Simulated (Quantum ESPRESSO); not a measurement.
# Simulated XPS, UPS and emission spectra of AgI, part 8 of 14

What would valence photoemission of AgI look like, and what sets its shape? Spin–orbit coupling is left out of the bands throughout.

Quantum ESPRESSO 7.5; DFT, LDA, plane waves, ultrasoft GBRV pseudopotentials, scalar-relativistic.

So far, gap on the k-mesh (eV): step 2 (the base run: self-consistent run) 1.05; step 6 (scale 1.04) 1.05.

The database entry behind the starting cell differs from later determinations by our own check (about 0.3 % short), so it need not match the best structure at ambient conditions.

### 9. Another volume: bands

The bands are solved at chosen points on the fixed potential.

bands.in reads:

```
&control
  calculation = 'bands'
  prefix = 'pes'
  outdir = './tmp'
  pseudo_dir = './pp'
  verbosity = 'high'
/
&system
  ibrav = 0
  nat = 2
  ntyp = 2
  ecutwfc = 40.0
  ecutrho = 200.0
  occupations = 'smearing'
  nbnd = 21
  smearing = 'fd'
  degauss = 0.00147
/
&electrons
  conv_thr = 1.2e-08
  mixing_beta = 0.5
  electron_maxstep = 120
  diago_full_acc = .true.
/
ATOMIC_SPECIES
I 126.9045 i_lda_v1.uspp.F.UPF
Ag 107.8682 ag_lda_v1.4.uspp.F.UPF
CELL_PARAMETERS angstrom
 0.000000000 3.279090410 3.279090410
 3.279090410 0.000000000 3.279090410
 3.279090410 3.279090410 0.000000000
ATOMIC_POSITIONS crystal
I 0.750000000 0.750000000 0.750000000
Ag 0.000000000 0.000000000 0.000000000
K_POINTS crystal
92
 0.00000000 0.00000000 0.00000000 1
 -0.03333333 -0.03333333 0.00000000 1
 -0.06666667 -0.06666667 0.00000000 1
 -0.10000000 -0.10000000 0.00000000 1
 -0.13333333 -0.13333333 0.00000000 1
 -0.16666667 -0.16666667 0.00000000 1
 ! [... 84 more points ...]
 -0.50000000 -0.48333333 0.01666667 1
 -0.50000000 -0.50000000 0.00000000 1
```

Started as:

```bash
$ OMP_NUM_THREADS=1 mpirun -n 4 pw.x -nk 4 -in bands.in > bands.out
```

Log:

```text
[banner, memory and clock lines left out]
Program PWSCF v.7.5 starts

          URL

     Atomic positions and unit cell read from directory:
     ./tmp/pes.save/

     Message from routine setup:
     using ibrav=0 with symmetry is DISCOURAGED, use correct ibrav instead

     G-vector sticks info

     bravais-lattice index     =            0
     lattice parameter (alat)  =       8.7633  a.u.
     unit-cell volume          =     475.8683 (a.u.)^3
     number of atoms/cell      =            2
     number of atomic types    =            2
     number of electrons       =        26.00
     number of Kohn-Sham states=           21
     kinetic-energy cutoff     =      40.0000  Ry
     charge density cutoff     =     200.0000  Ry
     Exchange-correlation=  SLA  PZ   NOGX NOGC
                           (   1   1   0   0   0   0   0)

     celldm(1)=   8.763291  celldm(2)=   0.000000  celldm(3)=   0.000000
     celldm(4)=   0.000000  celldm(5)=   0.000000  celldm(6)=   0.000000

     crystal axes: (cart. coord. in units of alat)
               a(1) = (   0.000000   0.707107   0.707107 )
               a(2) = (   0.707107   0.000000   0.707107 )
               a(3) = (   0.707107   0.707107   0.000000 )

     reciprocal axes: (cart. coord. in units 2 pi/alat)
               b(1) = ( -0.707107  0.707107  0.707107 )
               b(2) = (  0.707107 -0.707107  0.707107 )
               b(3) = (  0.707107  0.707107 -0.707107 )

     PseudoPot. # 1 for I  read from file:
     ./pp/i_lda_v1.uspp.F.UPF
     Pseudo is Ultrasoft + core correction, Zval =  7.0
     Generated by new atomic code, or converted to UPF format
     Using radial grid of  893 points,  6 beta functions with:
                l(1) =   0
                l(2) =   0
                l(3) =   1
                l(4) =   1
                l(5) =   2
                l(6) =   2
     Q(r) pseudized with  8 coefficients,  rinner =    1.500   1.500   1.500
                                                       1.500   1.500

     PseudoPot. # 2 for Ag read from file:
     ./pp/ag_lda_v1.4.uspp.F.UPF
     Pseudo is Ultrasoft + core correction, Zval = 19.0
     Generated by new atomic code, or converted to UPF format
     Using radial grid of  887 points,  6 beta functions with:
                l(1) =   0
                l(2) =   0
                l(3) =   1
                l(4) =   1
                l(5) =   2
                l(6) =   2
     Q(r) pseudized with  6 coefficients,  rinner =    1.300   1.300   1.300
                                                       1.300   1.300

     atomic species   valence    mass     pseudopotential
     I                 7.00   126.90450     I ( 1.00)
     Ag               19.00   107.86820     Ag( 1.00)

     24 Sym. Ops. (no inversion) found

                                    s                        frac. trans.

      isym =  1     identity

 cryst.   s( 1) = (     1          0          0      )
                  (     0          1          0      )
                  (     0          0          1      )

 cart.    s( 1) = (  1.0000000 -0.0000000  0.0000000 )
                  ( -0.0000000  1.0000000  0.0000000 )
                  ( -0.0000000  0.0000000  1.0000000 )

      isym =  2     180 deg rotation - cart. axis [0,0,1]

 cryst.   s( 2) = (     0          1         -1      )
                  (     1          0         -1      )
                  (     0          0         -1      )

 cart.    s( 2) = ( -1.0000000  0.0000000  0.0000000 )
                  (  0.0000000 -1.0000000  0.0000000 )
                  (  0.0000000 -0.0000000  1.0000000 )

      isym =  3     180 deg rotation - cart. axis [0,1,0]

 cryst.   s( 3) = (     0         -1          1      )
                  (     0         -1          0      )
                  (     1         -1          0      )

 cart.    s( 3) = ( -1.0000000 -0.0000000 -0.0000000 )
                  (  0.0000000  1.0000000 -0.0000000 )
                  (  0.0000000  0.0000000 -1.0000000 )

      isym =  4     180 deg rotation - cart. axis [1,0,0]

 cryst.   s( 4) = (    -1          0          0      )
                  (    -1          0          1      )
                  (    -1          1          0      )

 cart.    s( 4) = (  1.0000000  0.0000000 -0.0000000 )
                  ( -0.0000000 -1.0000000 -0.0000000 )
                  ( -0.0000000 -0.0000000 -1.0000000 )

      isym =  5     120 deg rotation - cart. axis [-1,-1,-1]

 cryst.   s( 5) = (     0          0          1      )
[...]
cart.    s( 5) = (  0.0000000  1.0000000 -0.0000000 )
[...]
isym =  6     120 deg rotation - cart. axis [-1,1,1]

 cryst.   s( 6) = (     1         -1          0      )
[...]
cart.    s( 6) = ( -0.0000000 -1.0000000 -0.0000000 )
[...]
isym =  7     120 deg rotation - cart. axis [1,1,-1]

 cryst.   s( 7) = (    -1          1          0      )
[...]
cart.    s( 7) = ( -0.0000000  1.0000000  0.0000000 )
[...]
isym =  8     120 deg rotation - cart. axis [1,-1,1]

 cryst.   s( 8) = (     0          0         -1      )
[...]
cart.    s( 8) = (  0.0000000 -1.0000000  0.0000000 )
[...]
isym =  9     120 deg rotation - cart. axis [1,1,1]

 cryst.   s( 9) = (     0          1          0      )
[...]
cart.    s( 9) = ( -0.0000000  0.0000000  1.0000000 )
[...]
isym = 10     120 deg rotation - cart. axis [-1,1,-1]

 cryst.   s(10) = (    -1          0          1      )
[...]
cart.    s(10) = (  0.0000000 -0.0000000  1.0000000 )
[...]
isym = 11     120 deg rotation - cart. axis [1,-1,-1]

 cryst.   s(11) = (     1          0         -1      )
[...]
cart.    s(11) = (  0.0000000  0.0000000 -1.0000000 )
[...]
isym = 12     120 deg rotation - cart. axis [-1,-1,1]

 cryst.   s(12) = (     0         -1          0      )
[...]
cart.    s(12) = ( -0.0000000 -0.0000000 -1.0000000 )
[...]
isym = 13     inv. 180 deg rotation - cart. axis [1,1,0]

 cryst.   s(13) = (     1          0         -1      )
[...]
cart.    s(13) = (  0.0000000 -1.0000000  0.0000000 )
[...]
isym = 14     inv. 180 deg rotation - cart. axis [1,-1,0]

 cryst.   s(14) = (     0          1          0      )
[...]
cart.    s(14) = ( -0.0000000  1.0000000  0.0000000 )
[...]
isym = 15     inv.  90 deg rotation - cart. axis [0,0,-1]

[...]
Computing kpt #:     4  of    23 on this pool

     Computing kpt #:     5  of    23 on this pool

     Computing kpt #:     6  of    23 on this pool

     Computing kpt #:     7  of    23 on this pool

     Computing kpt #:     8  of    23 on this pool

     Computing kpt #:     9  of    23 on this pool

     Computing kpt #:    10  of    23 on this pool

     Computing kpt #:    11  of    23 on this pool

     Computing kpt #:    12  of    23 on this pool

     Computing kpt #:    13  of    23 on this pool

     Computing kpt #:    14  of    23 on this pool

     Computing kpt #:    15  of    23 on this pool

     Computing kpt #:    16  of    23 on this pool

     Computing kpt #:    17  of    23 on this pool

     Computing kpt #:    18  of    23 on this pool

     Computing kpt #:    19  of    23 on this pool

     Computing kpt #:    20  of    23 on this pool

     Computing kpt #:    21  of    23 on this pool

     Computing kpt #:    22  of    23 on this pool

     Computing kpt #:    23  of    23 on this pool

     ethr =  4.62E-11,  avg # of iterations = 38.6

     End of band structure calculation

          k = 0.0000 0.0000 0.0000 (  2085 PWs)   bands (ev):

   -85.4399 -49.0178 -49.0178 -49.0178  -7.8753   0.8017   0.8017   0.8017
     1.8996   1.8996   4.8795   4.8795   4.8795   5.9284  10.5678  10.5678
    10.5678  13.4923  14.9911  14.9911  15.7612

          k =-0.0000-0.0000-0.0471 (  2045 PWs)   bands (ev):

   -85.4398 -49.0175 -49.0175 -49.0174  -7.8716   0.7973   0.8053   0.8053
     1.8979   1.9006   4.7961   4.8586   4.8586   6.0293  10.5072  10.5973
    10.5973  13.5804  14.7261  14.9974  15.7929

          k =-0.0000-0.0000-0.0943 (  2037 PWs)   bands (ev):

   -85.4398 -49.0174 -49.0174 -49.0174  -7.8606   0.7843   0.8156   0.8156
     1.8928   1.9033   4.6052   4.7970   4.7970   6.2707  10.3455  10.6842
    10.6842  13.8004  14.2832  15.0161  15.8878

          k = 0.0000 0.0000-0.1414 (  2029 PWs)   bands (ev):

   -85.4398 -49.0174 -49.0174 -49.0173  -7.8427   0.7636   0.8327   0.8327
     1.8846   1.9076   4.3790   4.6995   4.6995   6.5766  10.1241  10.8246
    10.8246  13.6775  14.2904  15.0471  16.0450

          k = 0.0000 0.0000-0.1886 (  2029 PWs)   bands (ev):

   -85.4398 -49.0174 -49.0174 -49.0173  -7.8186   0.7368   0.8566   0.8566
     1.8742   1.9133   4.1476   4.5726   4.5726   6.9101   9.8781  11.0130
    11.0130  13.2419  14.7292  15.0900  16.2630

          k =-0.0000-0.0000-0.2357 (  2017 PWs)   bands (ev):

   -85.4398 -49.0173 -49.0173 -49.0172  -7.7893   0.7056   0.8871   0.8871
     1.8628   1.9203   3.9213   4.4236   4.4236   7.2507   9.6305  11.2435
    11.2435  12.8415  15.1445  15.2489  16.5396

          k = 0.0000 0.0000-0.2828 (  2017 PWs)   bands (ev):

   -85.4398 -49.0173 -49.0173 -49.0172  -7.7559   0.6723   0.9237   0.9237
     1.8515   1.9282   3.7035   4.2599   4.2599   7.5812   9.3949  11.5103
    11.5103  12.5109  15.2096  15.8116  16.8724

          k = 0.0000 0.0000-0.3300 (  2021 PWs)   bands (ev):

   -85.4398 -49.0174 -49.0173 -49.0173  -7.7197   0.6388   0.9660   0.9660
     1.8425   1.9366   3.4948   4.0886   4.0886   7.8834   9.1794  11.8080
    11.8080  12.2687  15.2842  16.3924  17.2581

          k =-0.0000-0.0000-0.3771 (  2020 PWs)   bands (ev):

[...]
12.1320  12.1320  15.3665  16.9525  17.6930

          k =-0.0000-0.0000-0.4243 (  2032 PWs)   bands (ev):

[...]
12.4775  12.4775  15.4540  17.4290  18.1710

          k =-0.0000-0.0000-0.4714 (  2044 PWs)   bands (ev):

[...]
12.8389  12.8389  15.5432  17.7667  18.6341

          k = 0.0000 0.0000-0.5185 (  2044 PWs)   bands (ev):

[...]
13.2082  13.2082  15.6296  17.9038  18.1966

          k = 0.0000 0.0000-0.5657 (  2024 PWs)   bands (ev):

[...]
13.5721  13.5721  15.7074  17.6743  17.6743

          k = 0.0000 0.0000-0.6128 (  2036 PWs)   bands (ev):

[...]
13.9049  13.9049  15.7699  17.2263  17.2263

          k =-0.0000-0.0000-0.6600 (  2048 PWs)   bands (ev):

[...]
14.1576  14.1576  15.8107  16.9041  16.9041

          k = 0.0000 0.0000-0.7071 (  2044 PWs)   bands (ev):

[...]
14.2564  14.2564  15.8250  16.7821  16.7821

          k = 0.0118 0.0118-0.7071 (  2044 PWs)   bands (ev):

[...]
k = 0.0236 0.0236-0.7071 (  2044 PWs)   bands (ev):

[...]
k = 0.0354 0.0354-0.7071 (  2048 PWs)   bands (ev):

[...]
k = 0.0471 0.0471-0.7071 (  2048 PWs)   bands (ev):

[...]
k = 0.0589 0.0589-0.7071 (  2046 PWs)   bands (ev):

[...]
k = 0.0707 0.0707-0.7071 (  2046 PWs)   bands (ev):

[...]
k = 0.0825 0.0825-0.7071 (  2040 PWs)   bands (ev):

[...]
k = 0.0943 0.0943-0.7071 (  2048 PWs)   bands (ev):

[...]
k = 0.5303-0.0000-0.5303 (  2045 PWs)   bands (ev):

[...]
k = 0.4950-0.0000-0.4950 (  2043 PWs)   bands (ev):

[...]
k = 0.3889-0.0000-0.3889 (  2033 PWs)   bands (ev):

[...]
k = 0.3182-0.0000-0.3182 (  2031 PWs)   bands (ev):

[...]
k = 0.2828-0.0000-0.2828 (  2027 PWs)   bands (ev):

[...]
k = 0.2475-0.0000-0.2475 (  2023 PWs)   bands (ev):

[...]
k = 0.1414-0.0000-0.1414 (  2023 PWs)   bands (ev):

[...]
k = 0.0707-0.0000-0.0707 (  2049 PWs)   bands (ev):

[...]
k = 0.0354-0.0000-0.0354 (  2057 PWs)   bands (ev):

[...]
k = 0.0000 0.0000 0.0000 (  2085 PWs)   bands (ev):

[...]
k = 0.3300-0.0000-0.7071 (  2032 PWs)   bands (ev):

[...]
k = 0.2828-0.0000-0.7071 (  2036 PWs)   bands (ev):

[...]
k = 0.2593-0.0000-0.7071 (  2036 PWs)   bands (ev):

[...]
k = 0.2357-0.0000-0.7071 (  2030 PWs)   bands (ev):

[...]
k = 0.2121-0.0000-0.7071 (  2036 PWs)   bands (ev):

[...]
k = 0.1886-0.0000-0.7071 (  2032 PWs)   bands (ev):

[...]
k = 0.1650 0.0000-0.7071 (  2044 PWs)   bands (ev):

[...]
12.8146  14.4076  16.2743  16.5843  16.6508

          k = 0.1414 0.0000-0.7071 (  2044 PWs)   bands (ev):

[...]
13.0934  14.3762  16.2125  16.6313  16.6569

          k = 0.1179 0.0000-0.7071 (  2040 PWs)   bands (ev):

[...]
13.3670  14.3457  16.1445  16.6679  16.6743

          k = 0.0943 0.0000-0.7071 (  2044 PWs)   bands (ev):

[...]
13.6285  14.3173  16.0696  16.6852  16.7115

          k = 0.0707 0.0000-0.7071 (  2044 PWs)   bands (ev):

   -85.4398 -49.0179 -49.0176 -49.0175  -7.5178   0.5267   1.2774   1.2859
     1.9764   2.0181   2.3030   3.1342   3.1827   8.4537   8.6453  12.9157
    13.8675  14.2926  15.9895  16.7094  16.7418

          k = 0.0471 0.0000-0.7071 (  2048 PWs)   bands (ev):

   -85.4398 -49.0180 -49.0176 -49.0175  -7.5178   0.5153   1.2825   1.2862
     1.9799   2.0108   2.3222   3.1508   3.1730   8.4016   8.6094  12.9766
    14.0678  14.2732  15.9109  16.7393  16.7640

          k = 0.0236 0.0000-0.7071 (  2044 PWs)   bands (ev):

   -85.4398 -49.0180 -49.0175 -49.0175  -7.5178   0.5084   1.2855   1.2864
     1.9820   2.0063   2.3346   3.1611   3.1667   8.3701   8.5876  13.0147
    14.2061  14.2607  15.8492  16.7686  16.7776

          k = 0.0000 0.0000-0.7071 (  2044 PWs)   bands (ev):

   -85.4398 -49.0180 -49.0175 -49.0175  -7.5178   0.5061   1.2865   1.2865
     1.9826   2.0048   2.3388   3.1645   3.1645   8.3595   8.5802  13.0276
    14.2564  14.2564  15.8250  16.7821  16.7821

     XML data file, pseudopotentials, collected wavefunctions

                                        0.00s GPU  (    1069 calls)
```

Elapsed: 11 s, on 4 MPI ranks of Intel Xeon Platinum 8488C (Sapphire Rapids), shared host.

Numbers from this step:

* gap on the path: 1.049 eV
* least direct gap on the path: 1.049 eV
* valence top on path: 4.00e-4 eV

The electronic bands at the labelled points (eV, zero at the valence-band maximum; v1 is the highest filled band, c1 the lowest empty one):

| point | v4 | v3 | v2 | v1 | c1 | c2 | c3 | c4 |
| --- | --- | --- | --- | --- | --- | --- | --- | --- |
| Γ | -2.98 | 0.00 | 0.00 | 0.00 | 1.05 | 5.69 | 5.69 | 5.69 |
| 0.47 of the way | -2.94 | -1.38 | -0.79 | -0.79 | 3.00 | 4.30 | 6.93 | 6.93 |
| X | -2.87 | -2.54 | -1.72 | -1.72 | 3.48 | 3.70 | 8.15 | 9.38 |
| 0.53 of the way | -2.83 | -2.68 | -1.83 | -1.60 | 3.65 | 4.06 | 7.83 | 8.73 |
| U | -2.95 | -2.73 | -1.94 | -1.36 | 3.78 | 4.83 | 7.45 | 7.93 |
| jump to K | -2.95 | -2.73 | -1.94 | -1.36 | 3.78 | 4.83 | 7.45 | 7.93 |
| 0.47 of the way | -2.95 | -1.96 | -1.20 | -0.43 | 3.17 | 5.42 | 5.91 | 6.39 |
| Γ | -2.98 | 0.00 | 0.00 | 0.00 | 1.05 | 5.69 | 5.69 | 5.69 |
| 0.47 of the way | -2.98 | -1.56 | -0.32 | -0.32 | 2.31 | 5.47 | 6.11 | 6.11 |
| L | -2.95 | -2.85 | -0.69 | -0.69 | 2.55 | 6.17 | 6.17 | 6.90 |
| 0.53 of the way | -2.93 | -2.75 | -1.57 | -1.10 | 3.77 | 5.27 | 6.30 | 7.52 |
| W | -2.77 | -2.69 | -2.06 | -1.58 | 4.55 | 5.08 | 6.21 | 6.93 |
| 0.53 of the way | -2.81 | -2.68 | -1.86 | -1.64 | 3.97 | 4.03 | 7.63 | 7.93 |
| X | -2.87 | -2.54 | -1.72 | -1.72 | 3.48 | 3.70 | 8.15 | 9.38 |

Side by side:

| quantity | this run | base run | difference |
| --- | --- | --- | --- |
| gap on the path (eV) | 1.0489 | 1.0476 | 0.00130 |
| least direct gap on the path (eV) | 1.0489 | 1.0476 | 0.00130 |

The path shows a direct gap of 1.05 eV (valence top at Γ, conduction bottom at Γ).

(Part 8 of 14 ends here.)

[Logs are printed without paths, hosts, clocks, repeated set-up lines and the standing remarks that a program may print on its own settings, such as how far it seeks lower states.]

[Hosts, paths, dates, database ids (printed as entryN), source tags and the programs' standing remarks are cut or masked in the printed files.]

[Maps of the electrostatic potential energy from the unnamed code leave out the sawtooth potential of an applied field or a dipole correction, so their vacuum need not be flat; work functions include it.]

[Peak lists hold at most the 14 tallest peaks of each spectrum; further lines can be left out.]
